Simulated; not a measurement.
# The energy per atom of BaSnF6 (R-3)

A reference phase for chemical potentials: BaSnF6 (R-3).

Main program and level: unnamed code; plane-wave PAW DFT, PBEsol; relaxation of a reference phase for chemical potentials; PAW set soft_1.

## (1) The structure

The structure is trigonal, space group R-3 (No. 148). The conventional cell has a = 7.403 Å, b = 7.403 Å, c = 7.406 Å, α = 90.00°, β = 90.00°, γ = 120.00°. Nearest to Ba lie 12 F at 2.80 to 2.93 Å. Nearest to Sn lie 6 F at 1.98 Å. F has 1 Sn at 1.98 Å and 2 Ba at 2.80 to 2.93 Å nearest. Farther neighbours and most contacts between anions are not listed.

## (2) Reference phase

Lattice and positions are set free, within the symmetry that the program keeps.

pbesol/input.yaml reads:

```yaml
crystal:
  lattice:
    - [3.7012865, 2.1369387, 2.4687373]
    - [-3.7012865, 2.1369387, 2.4687373]
    - [0.0, -4.2738775, 2.4687373]
  atoms:
    - { symbol: Ba, position: [1.0, 0.0, 0.0] }
    - { symbol: Sn, position: [0.5, 0.5, 0.5] }
    - { symbol: F, position: [0.27023798, 0.16388079, 0.56937845] }
    - { symbol: F, position: [0.56937845, 0.27023798, 0.16388079] }
    - { symbol: F, position: [0.83611921, 0.43062155, 0.72976202] }
    - { symbol: F, position: [0.43062155, 0.72976202, 0.83611921] }
    - { symbol: F, position: [0.72976202, 0.83611921, 0.43062155] }
    - { symbol: F, position: [0.16388079, 0.56937845, 0.27023798] }
basis:
  ecutwfc: 420
  xc_grid: 2
hamiltonian:
  xc: pbesol
  pseudopotentials: { kind: paw, paw: { folder: soft_1 }, xc_functional: pbe }
kpoints:
  mp_grid: { grid: [6, 6, 6] }
scf:
  occupations: { method: fermi_dirac, width: 0.01 }
  max_iter: 150
output:
  forces: true
  stress: true
relax:
  f_tol: 0.01
  max_steps: 60
  cell: {}
checkpoint:
  write: "../pbesol.run"
  compress: false
  write_wavefunctions: false
  write_every: 100000
```

Command:

```
> dft run input.yaml --threads 4 --pin off --max-ram 7536MiB --backend cpu --events-out ev --progress --plain --runs-dir out
```

Numbers of over 12 decimals in the logs are rounded to 6 here.

Log:

```text
[... repeated set-up lines and file paths are left out, and long positions are rounded to six places ...]
Engine: dft, aarch64-unknown-linux-gnu
Pseudopotentials: kind: paw
Pseudopotential: Ba, paw, valence charge 10, recommended cutoff 420 eV (normal), soft_1/Ba.paw
Pseudopotential: Sn, paw, valence charge 14, recommended cutoff 420 eV (normal), soft_1/Sn.paw
Pseudopotential: F, paw, valence charge 7, recommended cutoff 420 eV (normal), soft_1/F.paw
Functional definition: PBEsol
  exchange = pbesol_x
  correlation = pbesol_c
Crystal: 8 atoms, lattice volume = 117.158 Å³
Basis set: ecut = 420 eV, 2271 PW (Γ), exchange–correlation on 72×72×72 points (8 copies of the dense FFT grid, shifted against one another)
Bands: 41, of which v1, the nominal top of the filled ones, is band 33 counted from 1 (32 counted from 0)
Symmetry: 6 space group operations
Space group: R-3 (ITA 148), of the structure as read, at distance tolerance 4.9e-5 Å
k-points: 40 of 216
Non-local potential: Ba, projectors of the file, l = 0: 3, l = 1: 2, l = 2: 2, l = 3: 2
Non-local potential: Sn, projectors of the file, l = 0: 2, l = 1: 2, l = 2: 2, l = 3: 1
Non-local potential: F, projectors of the file, l = 0: 2, l = 1: 2, l = 2: 1
PAW form: soft (Blöchl's): semilocal exchange-correlation on the pseudo side does not see the compensation charge
PAW frozen core: Ba, regenerated for the run's functional, and the local potential with it (the file was generated under x = pbe(κ = 0.804, μ = 0.219515), c = pbe(β = 0.066725))
PAW frozen core: Sn, regenerated for the run's functional, and the local potential with it (the file was generated under x = pbe(κ = 0.804, μ = 0.219515), c = pbe(β = 0.066725))
PAW frozen core: F, regenerated for the run's functional, and the local potential with it (the file was generated under x = pbe(κ = 0.804, μ = 0.219515), c = pbe(β = 0.066725))
PAW one-centre angular grid: Ba, 194 points (default); XC on 64 Gauss nodes
PAW one-centre angular grid: Sn, 590 points (default); XC on 64 Gauss nodes
PAW one-centre angular grid: F, 110 points (default); XC on 64 Gauss nodes
Initial density: superposition of atomic densities (chi_scale 0.1, normalization cell, long waves kept (reshape's long-wave potential 0.01 eV rms))
Initial wavefunctions: pseudopotential atomic-orbital guess
Functional: x = pbesol(κ = 0.804, μ = 0.123457), c = pbesol(β = 0.046)
SCF iter   1: F=—  HF=-16627.387126 eV  |F-HF|=—  |Δ(HF+E_count)|=         —  Δρ=1.06e-1  dr2=1.16e1  ethr=3.10e-3  ⟨swp⟩=10.9  Hψ=9967  notcnv=0  defer=3
preconditioner: auto → Resta (q_TF=auto, 2.479 Å⁻¹)  ε∞=4.0  [insulator: Δε(μ)=4.160 eV  Ē_g=15.802 eV  σ=0.010 eV  W_gap=1.00  n_scr=24 (ndim 8)  ℏωp=27.4 eV  f_vac=0.000  D(μ)=0.00/eV (n_scr^D=0)  ε∞_Penn≈4.0]
SCF iter   2: F=—  HF=-16624.031445 eV  |F-HF|=—  |Δ(HF+E_count)|=    3.36e0  Δρ=3.59e-2  dr2=1.90e0  ethr=3.10e-3  ⟨swp⟩=4.5  Hψ=4270  notcnv=0  defer=86
SCF iter   3: F=—  HF=-16623.512565 eV  |F-HF|=—  |Δ(HF+E_count)|=   5.19e-1  Δρ=1.67e-2  dr2=6.66e-1  ethr=2.88e-3  ⟨swp⟩=4.8  Hψ=3378  notcnv=0  defer=76
SCF iter   4: F=—  HF=-16623.228583 eV  |F-HF|=—  |Δ(HF+E_count)|=   2.84e-1  Δρ=3.49e-3  dr2=2.42e-2  ethr=1.01e-3  ⟨swp⟩=5.7  Hψ=3800  notcnv=0  defer=74
SCF iter   5: F=—  HF=-16623.228598 eV  |F-HF|=—  |Δ(HF+E_count)|=   1.49e-5  Δρ=1.16e-3  dr2=1.35e-3  ethr=3.67e-5  ⟨swp⟩=5.3  Hψ=3653  notcnv=0  defer=77
SCF iter   6: F=—  HF=-16623.229159 eV  |F-HF|=—  |Δ(HF+E_count)|=   5.61e-4  Δρ=2.69e-4  dr2=7.10e-5  ethr=2.04e-6  ⟨swp⟩=3.6  Hψ=3319  notcnv=0  defer=70
SCF iter   7: F=—  HF=-16623.229221 eV  |F-HF|=—  |Δ(HF+E_count)|=   6.27e-5  Δρ=4.92e-5  dr2=2.48e-6  ethr=1.08e-7  ⟨swp⟩=2.0  Hψ=2933  notcnv=0  defer=70
SCF iter   8: F=-16623.229225 eV  HF=-16623.229225 eV  |F-HF|=2.28e-8  |Δ(HF+E_count)|=   3.35e-6  Δρ=9.41e-6  dr2=7.95e-8  ethr=1.52e-10  ⟨swp⟩=4.0  Hψ=7391  notcnv=0
SCF 1 converged in 8 iterations: F = -16623.229225 eV  dr2 = 7.95e-8
  greatest PAW one-centre occupation: 0.998 electrons in one spin orbital (limit 2), on the Sn atom at site 1 (counted from 0), in its partial waves of l = 2
relax step   1: F+E_penalty+E_count = -16623.22922486 eV  Δ(F+E_penalty+E_count) = +0.000e0 eV  max|allowed force component| = 6.001e-2 eV/Å  Δτ_max = 0.0000 Å  P = -0.372 GPa  Ω = 117.158 Å³  (8 SCF iters, dr2 threshold 1.00e-7 eV, accepted)
[... the SCF cycles and remarks between the steps are left out from here to the last step ...]
relax step   2: F+E_penalty+E_count = -16623.23686823 eV  Δ(F+E_penalty+E_count) = -7.643e-3 eV  max|allowed force component| = 5.030e-2 eV/Å  Δτ_max = 0.0357 Å  P = +0.851 GPa  Ω = 114.184 Å³  energy of the carried Pulay correction = +7.475e-3 eV  (6 SCF iters, dr2 threshold 5.36e-7 eV, accepted)
relax step   3: F+E_penalty+E_count = -16623.24034969 eV  Δ(F+E_penalty+E_count) = -3.481e-3 eV  max|allowed force component| = 1.101e-2 eV/Å  Δτ_max = 0.0173 Å  P = +0.042 GPa  Ω = 116.330 Å³  energy of the carried Pulay correction = +2.062e-3 eV  (5 SCF iters, dr2 threshold 8.00e-7 eV, accepted)
relax step   4: F+E_penalty+E_count = -16623.23765734 eV  Δ(F+E_penalty+E_count) = +2.692e-3 eV  max|allowed force component| = 9.812e-2 eV/Å  Δτ_max = 0.0486 Å  P = +0.796 GPa  Ω = 116.712 Å³  energy of the carried Pulay correction = +1.109e-3 eV  (7 SCF iters, dr2 threshold 2.30e-8 eV, rejected (line search))
relax step   5: F+E_penalty+E_count = -16623.24031742 eV  Δ(F+E_penalty+E_count) = +3.227e-5 eV  max|allowed force component| = 3.451e-3 eV/Å  Δτ_max = 0.0240 Å  P = +0.028 GPa  Ω = 116.799 Å³  energy of the carried Pulay correction = +8.928e-4 eV  (8 SCF iters, accepted)
Initial wavefunctions: pseudopotential atomic-orbital guess (no wavefunctions were taken with the density)
iter 1 solved again at ethr=4.16e-7 eV; its pass at ethr=3.10e-3 eV (dr2=2.75e-4 eV) is discarded
SCF iter   1: F=—  HF=-16623.239715 eV  |F-HF|=—  |Δ(HF+E_count)|=         —  Δρ=4.39e-5  dr2=2.42e-7  ethr=4.16e-7  ⟨swp⟩=4.5  Hψ=13445  notcnv=0
eigensolver tolerance schedule: the retry pair's looser diagonalisation over-reported the residual by 1135.20 of it (diagonalisation noise at 0.18 of the residual, at the tolerance the schedule requests for it); [...]
SCF iter   2: F=—  HF=-16623.239754 eV  |F-HF|=—  |Δ(HF+E_count)|=   3.93e-5  Δρ=2.18e-5  dr2=6.48e-8  ethr=3.66e-10  ⟨swp⟩=3.0  Hψ=3252  notcnv=0
SCF iter   3: F=—  HF=-16623.239756 eV  |F-HF|=—  |Δ(HF+E_count)|=   1.56e-6  Δρ=5.81e-6  dr2=1.14e-8  ethr=9.82e-11  ⟨swp⟩=2.1  Hψ=2378  notcnv=0
SCF iter   4: F=—  HF=-16623.239756 eV  |F-HF|=—  |Δ(HF+E_count)|=   4.10e-8  Δρ=5.12e-7  dr2=9.97e-11  ethr=1.72e-11  ⟨swp⟩=2.0  Hψ=2799  notcnv=0
SCF iter   5: F=-16623.239756 eV  HF=-16623.239756 eV  |F-HF|=7.28e-12  |Δ(HF+E_count)|=  1.27e-10  Δρ=1.25e-7  dr2=7.95e-12  ethr=1.00e-12  ⟨swp⟩=5.0  Hψ=5887  notcnv=0
SCF 6 converged in 5 iterations: F = -16623.239756 eV  dr2 = 7.95e-12
relax step   6: F+E_penalty+E_count = -16623.23975569 eV  Δ(F+E_penalty+E_count) = +5.617e-4 eV  max|allowed force component| = 3.416e-3 eV/Å  Δτ_max = 0.0000 Å  P = +0.016 GPa  Ω = 116.799 Å³  stress off target by 3.85e-2 GPa  SCF on the basis re-selected at this cell (its energy is not comparable with the rows above)  (5 SCF iters)
basis re-selected at this cell: Δ(F+E_penalty+E_count) = +5.617e-4 eV, ΔP = -0.011 GPa vs the last step (what re-selecting the basis moved, of the pressure what is left beyond the Pulay correction that the steps carried, after the strain that the cell walked [...]
SCF converged after 5 iterations
Free energy (F): -16623.239756 eV
Harris-Foulkes:  -16623.239756 eV  (|F-HF|=7.28e-12)
Internal energy: -16623.239756 eV  (E = F + TS)
E sigma→0 (E₀):  -16623.239756 eV
Fermi energy:    5.962491 eV
--- Per-component energies (eV) ---
  E_band       = -348.397622
  E_kinetic    = 1512.739129
  E_local      = -5227.937484  (includes V_loc(G=0)·N_el)
  E_nonlocal   = 765.976584
  E_hartree    = 2101.797226
  E_xc         = -775.099917
  E_vxc        = -794.584616  (∫ρ·V_xc dr)
  E_paw        = -10599.178414  (= ΣΔE_a)
  E_vpaw       = -808.190054  (= ΣTr[D̂ρ^β])
  E_aug_tail   = 0.004432  (compensation charges beyond the density's cutoff)
  E_ewald      = -4402.232245
  E_core_change = 0.690933  (= ΣΔE_core)
  E_smearing   = -0.000000  (= −TS)
  E_closure    = 0.000000  (closes the sum)
  Σ components = -16623.239756   (vs F -16623.239756, Δ=0.00e0)
--- Forces (eV/Å), atoms counted from 1 ---
  atom   1  Ba     0.00000000     0.00000000     0.00000000
  atom   2  Sn     0.00000000     0.00000000     0.00000000
  atom   3  F     -0.00240586    -0.00090145    -0.00341583
  atom   4  F      0.00198361    -0.00163281    -0.00341583
  atom   5  F     -0.00042225    -0.00253426     0.00341583
  atom   6  F     -0.00198361     0.00163281     0.00341583
  atom   7  F      0.00240586     0.00090145     0.00341583
  atom   8  F      0.00042225     0.00253426    -0.00341583
  max |Σ_I F_I| component: 2.60e-18 eV/Å
--- Stress (GPa, compression-positive) ---
        0.038466       0.000000       0.000000
       -0.000000       0.038466       0.000000
       -0.000000       0.000000      -0.028349
  P = ⅓ Tr σ = 0.0162 GPa (0.162 kbar)
--- Relaxed structure (5 steps of the walk, 4 accepted, 1 SCFs on fresh bases) ---
  F+E_penalty+E_count = -16623.23975569 eV   max|allowed force component| = 3.416e-3 eV/Å   (the final SCF, on the basis selected at the relaxed cell)
  cell:  # Å, volume = 116.7985 Å³
    - [3.706782, 2.140112, 2.453877]
    - [-3.706782, 2.140112, 2.453877]
    - [6.862858748991363e-19, -4.280223, 2.453876]
  atoms:
    - { symbol: Ba, position: [1.0, -1.1102230246251565e-16, 0.0] }
    - { symbol: Sn, position: [0.500000, 0.500000, 0.500000] }
    - { symbol: F, position: [0.260027, 0.169253, 0.568584] }
    - { symbol: F, position: [0.568584, 0.260027, 0.169253] }
    - { symbol: F, position: [0.830747, 0.431416, 0.739973] }
    - { symbol: F, position: [0.431416, 0.739973, 0.830747] }
    - { symbol: F, position: [0.739973, 0.830747, 0.431416] }
    - { symbol: F, position: [0.169253, 0.568584, 0.260027] }
```

Wall time 21 s (4 threads of Arm Neoverse V1, shared host); peak memory 0.54 GiB.

The steps of the relaxation:

```csv
step,energy less that of the first step (eV),largest force component (eV/Å),pressure (GPa),volume (Å³)
1,0.0000,0.0600,-0.37,117.16
2,-0.0076,0.0503,0.85,114.18
3,-0.0111,0.0110,0.04,116.33
4,-0.0084,0.0981,0.80,116.71
5,-0.0111,0.0035,0.03,116.80
6*,-0.0105,0.0034,0.02,116.80
```

Relaxation steps marked * repeat the geometry before them on a plane-wave basis chosen anew for their cell, so energy and pressure can jump there. Relaxation step 4 was tried and not accepted.

Forces are held to the 6 operations that the run works with; a distortion that breaks them can't arise in this run.

```csv
"conventional cell, symmetrised",before,after,change
a (Å),7.403,7.414,+0.1 %
b (Å),7.403,7.414,+0.1 %
c (Å),7.406,7.362,-0.6 %
volume (Å³/atom),14.64,14.60,-0.3 %
```

The atoms that moved most (Å, as changes of fractional coordinates times the final cell):

```csv
atom,dx,dy,dz,length
F3,-0.058,-0.007,-0.014,0.060
F4,0.035,-0.047,-0.014,0.060
F7,0.058,0.007,0.014,0.060
F8,0.023,0.054,-0.014,0.060
F5,-0.023,-0.054,0.014,0.060
F6,-0.035,0.047,0.014,0.060
```

Final coordinates:

```xyz
8
Lattice="3.7068 2.1401 2.4539 -3.7068 2.1401 2.4539 0.0000 -4.2802 2.4539" Properties=species:S:1:pos:R:3 pbc="T T T"
Ba    3.7068    2.1401    2.4539
Sn    0.0000    0.0000    3.6808
F     0.3365   -1.5150    2.4486
F     1.1438    1.0489    2.4486
F     1.4802   -0.4661    4.9130
F    -1.1438   -1.0489    4.9130
F    -0.3365    1.5150    4.9130
F    -1.4802    0.4661    2.4486
```

Numbers from this step:

- energy per atom on the program's zero: -2077.9050 eV

The relaxation ends with a largest force component of 0.0034 eV/Å and a pressure of 0.02 GPa.

## (3) What came out

```yaml
formation_energy_from_ba_bcc_sn_alpha_sn_diamond_and_f_f2_molecule: -3.094 eV/atom
volume_per_atom_start_and_end: 14.64 and 14.60 Å³
cell_vectors_at_the_end_lengths: 4.934, 4.934, 4.934 Å
```

In words: The cell shrank by 0.3 % in volume. First to last step the energy falls by 0.011 eV, across changes of basis; the largest move, 0.06 Å, is that of F3 and 5 other atoms alike. The energy per atom is on the program's own zero and has a meaning only in differences between runs alike.

[Logs are printed without paths, hosts, clocks, repeated set-up lines and the standing remarks that a program may print on its own settings, such as how far it seeks lower states.]

[Elemental Th, Pa, Ac and Ra were run at their measured lattice, without relaxation.]

[Hosts, paths, dates, database ids (printed as entryN), source tags and the programs' standing remarks are cut or masked in the printed files.]
